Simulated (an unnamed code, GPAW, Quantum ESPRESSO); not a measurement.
# SrBi2O6: valence-band photoemission, part 5 of 9

Aim: the valence spectrum of SrBi2O6 from He I to hard X-rays, and which orbitals make each feature.

unnamed code, Quantum ESPRESSO 7.5 and GPAW 26.7.0; DFT, PBE, plane-wave PAW, default files, scalar-relativistic (the session's first sound run).

So far. Step 4 (With PBEsol): At this level the gap is 1.46 eV on the path. Step 5 (The same cell in Quantum ESPRESSO): At this level the gap is 1.44 eV on the k-mesh of the self-consistent run, which can miss the band edges.

## (6) Quantum ESPRESSO: denser mesh

Level of this step: DFT, PBE, plane waves, ultrasoft GBRV pseudopotentials, scalar-relativistic (Quantum ESPRESSO).

The levels for the density of states are solved on the fixed potential, without another SCF cycle.

Contents of nscf.in:

```
&control
  calculation = 'nscf'
  prefix = 'pes'
  outdir = './tmp'
  pseudo_dir = './pp'
  verbosity = 'high'
/
&system
  ibrav = 0
  nat = 9
  ntyp = 3
  ecutwfc = 40.0
  ecutrho = 200.0
  occupations = 'smearing'
  nbnd = 60
  smearing = 'fd'
  degauss = 0.00147
/
&electrons
  conv_thr = 5.4e-08
  mixing_beta = 0.5
  electron_maxstep = 120
  diago_full_acc = .true.
/
ATOMIC_SPECIES
Bi 208.9804 bi_pbe_v1.uspp.F.UPF
Sr 87.6200 sr_pbe_v1.uspp.F.UPF
O 15.9990 o_pbe_v1.2.uspp.F.UPF
CELL_PARAMETERS angstrom
 5.540600000 0.000000000 0.000000000
 -2.770300000 4.798300352 0.000000000
 0.000000000 0.000000000 5.340000000
ATOMIC_POSITIONS crystal
Bi 0.666666667 0.333333333 0.500000000
Bi 0.333333333 0.666666667 0.500000000
Sr 0.000000000 0.000000000 0.000000000
O 0.627800000 0.627800000 0.723600000
O 0.372200000 0.000000000 0.723600000
O 0.000000000 0.372200000 0.723600000
O 0.372200000 0.372200000 0.276400000
O 0.000000000 0.627800000 0.276400000
O 0.627800000 0.000000000 0.276400000
K_POINTS automatic
6 6 8 0 0 0
```

Run with:

```sh
$ OMP_NUM_THREADS=1 mpirun -n 4 pw.x -nk 4 -in nscf.in > nscf.out
```

Log:

```text
[banner, memory and clock lines left out]
Program PWSCF v.7.5 starts

          URL

     Atomic positions and unit cell read from directory:
     ./tmp/pes.save/

     Message from routine setup:
     using ibrav=0 with symmetry is DISCOURAGED, use correct ibrav instead

     G-vector sticks info

     bravais-lattice index     =            0
     lattice parameter (alat)  =      10.4702  a.u.
     unit-cell volume          =     958.0366 (a.u.)^3
     number of atoms/cell      =            9
     number of atomic types    =            3
     number of electrons       =        76.00
     number of Kohn-Sham states=           60
     kinetic-energy cutoff     =      40.0000  Ry
     charge density cutoff     =     200.0000  Ry
     Exchange-correlation= SLA  PW   PBE  PBE
                           (   1   4   3   4   0   0   0)

     celldm(1)=  10.470217  celldm(2)=   0.000000  celldm(3)=   0.000000
     celldm(4)=   0.000000  celldm(5)=   0.000000  celldm(6)=   0.000000

     crystal axes: (cart. coord. in units of alat)
               a(1) = (   1.000000   0.000000   0.000000 )
               a(2) = (  -0.500000   0.866025   0.000000 )
               a(3) = (   0.000000   0.000000   0.963795 )

     reciprocal axes: (cart. coord. in units 2 pi/alat)
               b(1) = (  1.000000  0.577350 -0.000000 )
               b(2) = (  0.000000  1.154701  0.000000 )
               b(3) = (  0.000000 -0.000000  1.037566 )

     PseudoPot. # 1 for Bi read from file:
     ./pp/bi_pbe_v1.uspp.F.UPF
     Pseudo is Ultrasoft + core correction, Zval = 15.0
     Generated by new atomic code, or converted to UPF format
     Using radial grid of  899 points,  6 beta functions with:
                l(1) =   0
                l(2) =   0
                l(3) =   1
                l(4) =   1
                l(5) =   2
                l(6) =   2
     Q(r) pseudized with  6 coefficients,  rinner =    1.000   1.000   1.000
                                                       1.000   1.000

     PseudoPot. # 2 for Sr read from file:
     ./pp/sr_pbe_v1.uspp.F.UPF
     Pseudo is Ultrasoft + core correction, Zval = 10.0
     Generated by new atomic code, or converted to UPF format
     Using radial grid of  883 points,  6 beta functions with:
                l(1) =   0
                l(2) =   0
                l(3) =   1
                l(4) =   1
                l(5) =   2
                l(6) =   2
     Q(r) pseudized with  6 coefficients,  rinner =    1.400   1.400   1.400
                                                       1.400   1.400

     PseudoPot. # 3 for O  read from file:
     ./pp/o_pbe_v1.2.uspp.F.UPF
     Pseudo is Ultrasoft + core correction, Zval =  6.0
     Generated by new atomic code, or converted to UPF format
     Using radial grid of  737 points,  5 beta functions with:
                l(1) =   0
                l(2) =   0
                l(3) =   1
                l(4) =   1
                l(5) =   2
     Q(r) pseudized with  8 coefficients,  rinner =    0.900   0.900   0.900
                                                       0.900   0.900

     atomic species   valence    mass     pseudopotential
     Bi               15.00   208.98040     Bi( 1.00)
     Sr               10.00    87.62000     Sr( 1.00)
     O                 6.00    15.99900     O ( 1.00)

     12 Sym. Ops., with inversion, found

                                    s                        frac. trans.

      isym =  1     identity

 cryst.   s( 1) = (     1          0          0      )
                  (     0          1          0      )
                  (     0          0          1      )

 cart.    s( 1) = (  1.0000000  0.0000000  0.0000000 )
                  (  0.0000000  1.0000000  0.0000000 )
                  (  0.0000000  0.0000000  1.0000000 )

      isym =  2     180 deg rotation - cart. axis [0,1,0]

 cryst.   s( 2) = (    -1          0          0      )
                  (     1          1          0      )
                  (     0          0         -1      )

 cart.    s( 2) = ( -1.0000000 -0.0000000  0.0000000 )
                  (  0.0000000  1.0000000  0.0000000 )
                  (  0.0000000  0.0000000 -1.0000000 )

      isym =  3     120 deg rotation - cryst. axis [0,0,1]

 cryst.   s( 3) = (     0          1          0      )
                  (    -1         -1          0      )
                  (     0          0          1      )

 cart.    s( 3) = ( -0.5000000 -0.8660254  0.0000000 )
                  (  0.8660254 -0.5000000  0.0000000 )
                  (  0.0000000  0.0000000  1.0000000 )

      isym =  4     120 deg rotation - cryst. axis [0,0,-1]

 cryst.   s( 4) = (    -1         -1          0      )
                  (     1          0          0      )
                  (     0          0          1      )

 cart.    s( 4) = ( -0.5000000  0.8660254  0.0000000 )
                  ( -0.8660254 -0.5000000  0.0000000 )
                  (  0.0000000  0.0000000  1.0000000 )

      isym =  5     180 deg rotation - cryst. axis [1,-1,0]

 cryst.   s( 5) = (     0         -1          0      )
[...]
cart.    s( 5) = (  0.5000000 -0.8660254  0.0000000 )
[...]
isym =  6     180 deg rotation - cryst. axis [2,1,0]

 cryst.   s( 6) = (     1          1          0      )
[...]
cart.    s( 6) = (  0.5000000  0.8660254  0.0000000 )
[...]
isym =  7     inversion

 cryst.   s( 7) = (    -1          0          0      )
[...]
cart.    s( 7) = ( -1.0000000  0.0000000  0.0000000 )
[...]
isym =  8     inv. 180 deg rotation - cart. axis [0,1,0]

 cryst.   s( 8) = (     1          0          0      )
[...]
cart.    s( 8) = (  1.0000000  0.0000000  0.0000000 )
[...]
isym =  9     inv. 120 deg rotation - cryst. axis [0,0,1]

 cryst.   s( 9) = (     0         -1          0      )
[...]
cart.    s( 9) = (  0.5000000  0.8660254  0.0000000 )
[...]
isym = 10     inv. 120 deg rotation - cryst. axis [0,0,-1]

 cryst.   s(10) = (     1          1          0      )
[...]
cart.    s(10) = (  0.5000000 -0.8660254  0.0000000 )
[...]
isym = 11     inv. 180 deg rotation - cryst. axis [1,-1,0]

 cryst.   s(11) = (     0          1          0      )
                  (     1          0          0      )
                  (     0          0          1      )

 cart.    s(11) = ( -0.5000000  0.8660254  0.0000000 )
                  (  0.8660254  0.5000000  0.0000000 )
[...]
ethr =  7.11E-11,  avg # of iterations = 35.5

     End of band structure calculation

          k = 0.0000 0.0000 0.0000 (  4137 PWs)   bands (ev):

   -25.1681 -15.4447 -15.4447 -15.2432 -15.2432 -14.9608 -14.8806 -14.8806
   -14.8510 -14.8510 -14.7815 -11.8217 -10.0500  -9.6061  -9.6061  -8.8722
    -8.8722  -7.0246  -6.9092  -6.9092  -3.1134  -0.5301   2.4607   2.6015
     2.6015   3.5797   3.5797   5.0068   5.3444   5.4174   5.4174   5.7197
     5.7197   6.0683   6.0683   6.1176   6.1883   6.1883   7.8663   9.8316
    13.0652  14.1793  14.1793  14.2167  15.4833  15.5451  15.5451  15.7418
    15.7418  17.3348  17.8520  17.8520  18.0569  19.2146  19.2146  19.6339
    19.9274  21.4981  21.4981  21.5605

     occupation numbers
     1.0000   1.0000   1.0000   1.0000   1.0000   1.0000   1.0000   1.0000
     1.0000   1.0000   1.0000   1.0000   1.0000   1.0000   1.0000   1.0000
     1.0000   1.0000   1.0000   1.0000   1.0000   1.0000   1.0000   1.0000
     1.0000   1.0000   1.0000   1.0000   1.0000   1.0000   1.0000   1.0000
     1.0000   1.0000   1.0000   1.0000   1.0000   1.0000   0.0000   0.0000
     0.0000   0.0000   0.0000   0.0000   0.0000   0.0000   0.0000   0.0000
     0.0000   0.0000   0.0000   0.0000   0.0000   0.0000   0.0000   0.0000
     0.0000   0.0000   0.0000   0.0000

          k = 0.0000 0.0000 0.1297 (  4113 PWs)   bands (ev):

   -25.1680 -15.4447 -15.4447 -15.2431 -15.2431 -14.9609 -14.8805 -14.8805
   -14.8509 -14.8509 -14.7814 -11.8240 -10.0387  -9.6214  -9.6214  -8.8380
[...]
19.7901  21.4559  21.4559  22.0971

     occupation numbers
[...]
0.0000   0.0000   0.0000   0.0000

          k = 0.0000 0.0000 0.2594 (  4100 PWs)   bands (ev):

[...]
19.8222  21.3857  21.3857  22.3908

     occupation numbers
[...]
0.0000   0.0000   0.0000   0.0000

          k = 0.0000 0.0000 0.3891 (  4082 PWs)   bands (ev):

[...]
19.9419  21.3529  21.3529  21.5240

     occupation numbers
[...]
0.0000   0.0000   0.0000   0.0000

          k = 0.0000 0.0000-0.5188 (  4100 PWs)   bands (ev):

[...]
20.0436  21.1415  21.3488  21.3488

     occupation numbers
[...]
0.0000   0.0000   0.0000   0.0000

          k = 0.0000 0.1925 0.0000 (  4100 PWs)   bands (ev):

[...]
19.7855  21.0068  21.4214  22.3009

     occupation numbers
[...]
0.0000   0.0000   0.0000   0.0000

          k = 0.0000 0.1925 0.1297 (  4108 PWs)   bands (ev):

[...]
19.5347  21.1346  21.4419  22.3144

     occupation numbers
[...]
0.0000   0.0000   0.0000   0.0000

          k = 0.0000 0.1925 0.2594 (  4107 PWs)   bands (ev):

[...]
19.7651  21.1392  21.3690  22.1399

     occupation numbers
[...]
0.0000   0.0000   0.0000   0.0000

          k = 0.0000 0.1925 0.3891 (  4101 PWs)   bands (ev):

[...]
occupation numbers
[...]
k = 0.0000 0.1925-0.5188 (  4100 PWs)   bands (ev):

[...]
occupation numbers
[...]
k = 0.0000 0.3849 0.0000 (  4086 PWs)   bands (ev):

[...]
occupation numbers
[...]
k = 0.0000 0.3849 0.1297 (  4092 PWs)   bands (ev):

[...]
occupation numbers
[...]
k = 0.0000 0.3849 0.2594 (  4086 PWs)   bands (ev):

[...]
occupation numbers
[...]
k = 0.0000 0.3849 0.3891 (  4088 PWs)   bands (ev):

[...]
occupation numbers
[...]
k = 0.0000 0.3849-0.5188 (  4098 PWs)   bands (ev):

[...]
occupation numbers
[...]
k = 0.0000-0.5774 0.0000 (  4064 PWs)   bands (ev):

[...]
occupation numbers
[...]
k = 0.0000-0.5774 0.1297 (  4080 PWs)   bands (ev):

[...]
k = 0.0000-0.5774 0.2594 (  4090 PWs)   bands (ev):

[...]
k = 0.0000-0.5774 0.3891 (  4088 PWs)   bands (ev):

[...]
k = 0.0000-0.5774-0.5188 (  4092 PWs)   bands (ev):

[...]
k = 0.1667 0.2887 0.0000 (  4087 PWs)   bands (ev):

[...]
k = 0.1667 0.2887 0.1297 (  4085 PWs)   bands (ev):

[...]
k = 0.1667 0.2887 0.2594 (  4101 PWs)   bands (ev):

[...]
k = 0.1667 0.2887 0.3891 (  4104 PWs)   bands (ev):

[...]
k = 0.1667 0.2887-0.5188 (  4098 PWs)   bands (ev):

[...]
k = 0.1667 0.4811 0.0000 (  4085 PWs)   bands (ev):

[...]
k = 0.1667 0.4811 0.1297 (  4080 PWs)   bands (ev):

[...]
k = 0.1667 0.4811 0.2594 (  4082 PWs)   bands (ev):

[...]
k = 0.1667 0.4811 0.3891 (  4093 PWs)   bands (ev):

[...]
k = 0.1667 0.4811-0.5188 (  4098 PWs)   bands (ev):

[...]
k = 0.3333 0.5774 0.0000 (  4086 PWs)   bands (ev):

[...]
k = 0.3333 0.5774 0.1297 (  4068 PWs)   bands (ev):

[...]
k = 0.3333 0.5774 0.2594 (  4089 PWs)   bands (ev):

[...]
k = 0.3333 0.5774 0.3891 (  4116 PWs)   bands (ev):

[...]
k = 0.3333 0.5774-0.5188 (  4128 PWs)   bands (ev):

[...]
k =-0.1667-0.2887 0.1297 (  4085 PWs)   bands (ev):

[...]
k =-0.1667-0.2887 0.2594 (  4101 PWs)   bands (ev):

[...]
occupation numbers
[...]
k =-0.1667-0.2887 0.3891 (  4104 PWs)   bands (ev):

[...]
occupation numbers
[...]
k =-0.1667-0.4811 0.1297 (  4080 PWs)   bands (ev):

[...]
occupation numbers
[...]
k =-0.1667-0.4811 0.2594 (  4082 PWs)   bands (ev):

[...]
occupation numbers
[...]
k =-0.1667-0.4811 0.3891 (  4093 PWs)   bands (ev):

[...]
20.0993  20.4525  21.0880  21.3492

     occupation numbers
[...]
0.0000   0.0000   0.0000   0.0000

          k =-0.3333-0.5774 0.1297 (  4068 PWs)   bands (ev):

[...]
20.4529  20.7493  20.7493  21.1151

     occupation numbers
[...]
0.0000   0.0000   0.0000   0.0000

          k =-0.3333-0.5774 0.2594 (  4089 PWs)   bands (ev):

[...]
20.1176  20.7826  21.0290  21.0290

     occupation numbers
[...]
0.0000   0.0000   0.0000   0.0000

          k =-0.3333-0.5774 0.3891 (  4116 PWs)   bands (ev):

[...]
16.3723  17.0116  17.5264  17.5264  17.9366  18.4308  18.4308  19.5664
    19.5664  20.6967  21.5881  21.5881

     occupation numbers
     1.0000   1.0000   1.0000   1.0000   1.0000   1.0000   1.0000   1.0000
     1.0000   1.0000   1.0000   1.0000   1.0000   1.0000   1.0000   1.0000
     1.0000   1.0000   1.0000   1.0000   1.0000   1.0000   1.0000   1.0000
     1.0000   1.0000   1.0000   1.0000   1.0000   1.0000   1.0000   1.0000
     1.0000   1.0000   1.0000   1.0000   1.0000   1.0000   0.0000   0.0000
     0.0000   0.0000   0.0000   0.0000   0.0000   0.0000   0.0000   0.0000
     0.0000   0.0000   0.0000   0.0000   0.0000   0.0000   0.0000   0.0000
     0.0000   0.0000   0.0000   0.0000

     the Fermi energy is     6.9607 ev
     (compare with:     6.9615 eV, computed in scf)

     XML data file, pseudopotentials, collected wavefunctions

```

(Continued in part 6 of 9.)

[Logs are printed without paths, hosts, clocks, repeated set-up lines and the standing remarks that a program may print on its own settings, such as how far it seeks lower states.]

[Hosts, paths, dates, database ids (printed as entryN), source tags and the programs' standing remarks are cut or masked in the printed files.]

[Maps of the electrostatic potential energy from the unnamed code leave out the sawtooth potential of an applied field or a dipole correction, so their vacuum need not be flat; work functions include it.]

[Peak lists hold at most the 14 tallest peaks of each spectrum; further lines can be left out.]
